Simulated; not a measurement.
## GdIn3: parallel and opposed starts

Aim: find out whether GdIn3 carries moments, and which collinear order costs least.

Program: an electronic-structure code. Level of theory: PBEsol with U = 6 eV on Gd f; plane-wave spin-polarised DFT, collinear, default PAW files, self-consistent single point. Results are calculated unless marked as measured.

### 1. The starting structure

It takes space group Pm-3m (No. 221, cubic). Conventional cell: a = 4.639 Å, b = 4.639 Å, c = 4.639 Å, α = 90.00°, β = 90.00°, γ = 90.00°. Nearest to Gd lie 12 In at 3.28 Å. Nearest to In lie 4 Gd at 3.28 Å and 8 In at 3.28 Å. Farther neighbours are not listed.

### 2. Start 1: ferro +

A self-consistent run from these starting moments shows which magnetic state they lead to.

All moments start parallel, the simplest order.

input.yaml

```yaml
crystal:
  lattice:
    - [4.63934027, 0.0, 0.0]
    - [0.0, 4.63934027, 0.0]
    - [0.0, 0.0, 4.63934027]
  atoms:
    - { symbol: Gd, position: [0.0, 0.0, 0.0], spin: 7.0 }
    - { symbol: In, position: [0.5, 0.0, 0.5] }
    - { symbol: In, position: [0.0, 0.5, 0.5] }
    - { symbol: In, position: [0.5, 0.5, 0.0] }
magnetization:
  spin_polarized: true
kpoints:
  mp_grid: { grid: [8, 8, 8] }
hamiltonian:
  xc: pbesol
  hubbard:
    sites: [{ species: Gd, l: f, u_eff: 6.0 }]
    projectors: ortho-atomic
scf:
  occupations: { method: fermi_dirac, width: 0.1 }
  lower_state_search: "off"
checkpoint:
  write: ground.run
  compress: false
  write_wavefunctions: false
  write_every: 100000
output:
  write_density: true
  write_potential: true
  elf: true
  volumetric_format: npy
```

On the command line:

```
> dft run input.yaml --threads 4 --pin off --max-ram 8192MiB --backend cpu --events-out ev --progress --plain --runs-dir out
```

Planned after this: run 2 (antiferro q=(1/2,1/2,1/2) +−); run 3 (antiferro q=(0,1/2,1/2) +−); start 4: antiferro q=(0,0,1/2) +−; the states side by side; do the couplings give these energies?. Settings of the main run: cutoff 420 eV, 8×8×8 k-mesh, Fermi-Dirac occupations, smearing width 0.1 eV, search for lower states off, start orbitals atoms, PAW set soft 2.

In doubt: couplings from runs with rigid moments are approximate, which bears on exchange couplings and what follows from them.

Before running: what should come out for the largest site moment in that state?

Of the runs that finished, the antiferromagnetic state from the start «antiferro q=(0,1/2,1/2) +−» lies lowest, with moments up to 7.19 μB, 5.9 meV a magnetic atom below the next, another antiferromagnetic state. The moments on Gd change by no more than 1 % between the orders, so they keep their size. The couplings rank the orders as the self-consistent runs do; the largest miss is 3.81 meV, on an order at 17.2 meV.

- lowest state found: antiferromagnetic (started as antiferro q=(0,1/2,1/2) +−)
- largest site moment in that state: 7.19 μB
- net moment a cell in that state: 0 μB
- next state: antiferromagnetic, 5.87 meV a magnetic atom higher

Measured cost of this study's runs, whether or not they are used above (PBEsol+U, spin-polarised, GdIn3, cutoff 420 eV), all on 4 threads of Arm Neoverse V2, shared host:

| run | atoms | k-mesh | wall time |
| --- | --- | --- | --- |
| SCF | 4 | 8×8×8 | 6.4 s |
| SCF | 8 | 4×8×8 | 6.9 s |
| SCF | 8 | 8×4×8 | 16 s |
| SCF | 8 | 8×8×4 | 13 s |
| SCF, exchange couplings and bands, from a saved state | 8 | 8×4×8 | 2.3 min |

Each time is that of one step. Some steps read the files of earlier runs, which need not all be listed here.

[Logs and program files are shortened in this print: banners, set-up blocks, solver, clock and traceback lines can be left out without a mark of their own.]

[Logs are printed without paths, hosts, clocks, repeated set-up lines and the standing remarks that a program may print on its own settings, such as how far it seeks lower states.]

[Hosts, paths, dates, database ids (printed as entryN), source tags and the programs' standing remarks are cut or masked in the printed files.]

[Where a cell is said to come from a database of computed structures, the database is the Materials Project.]
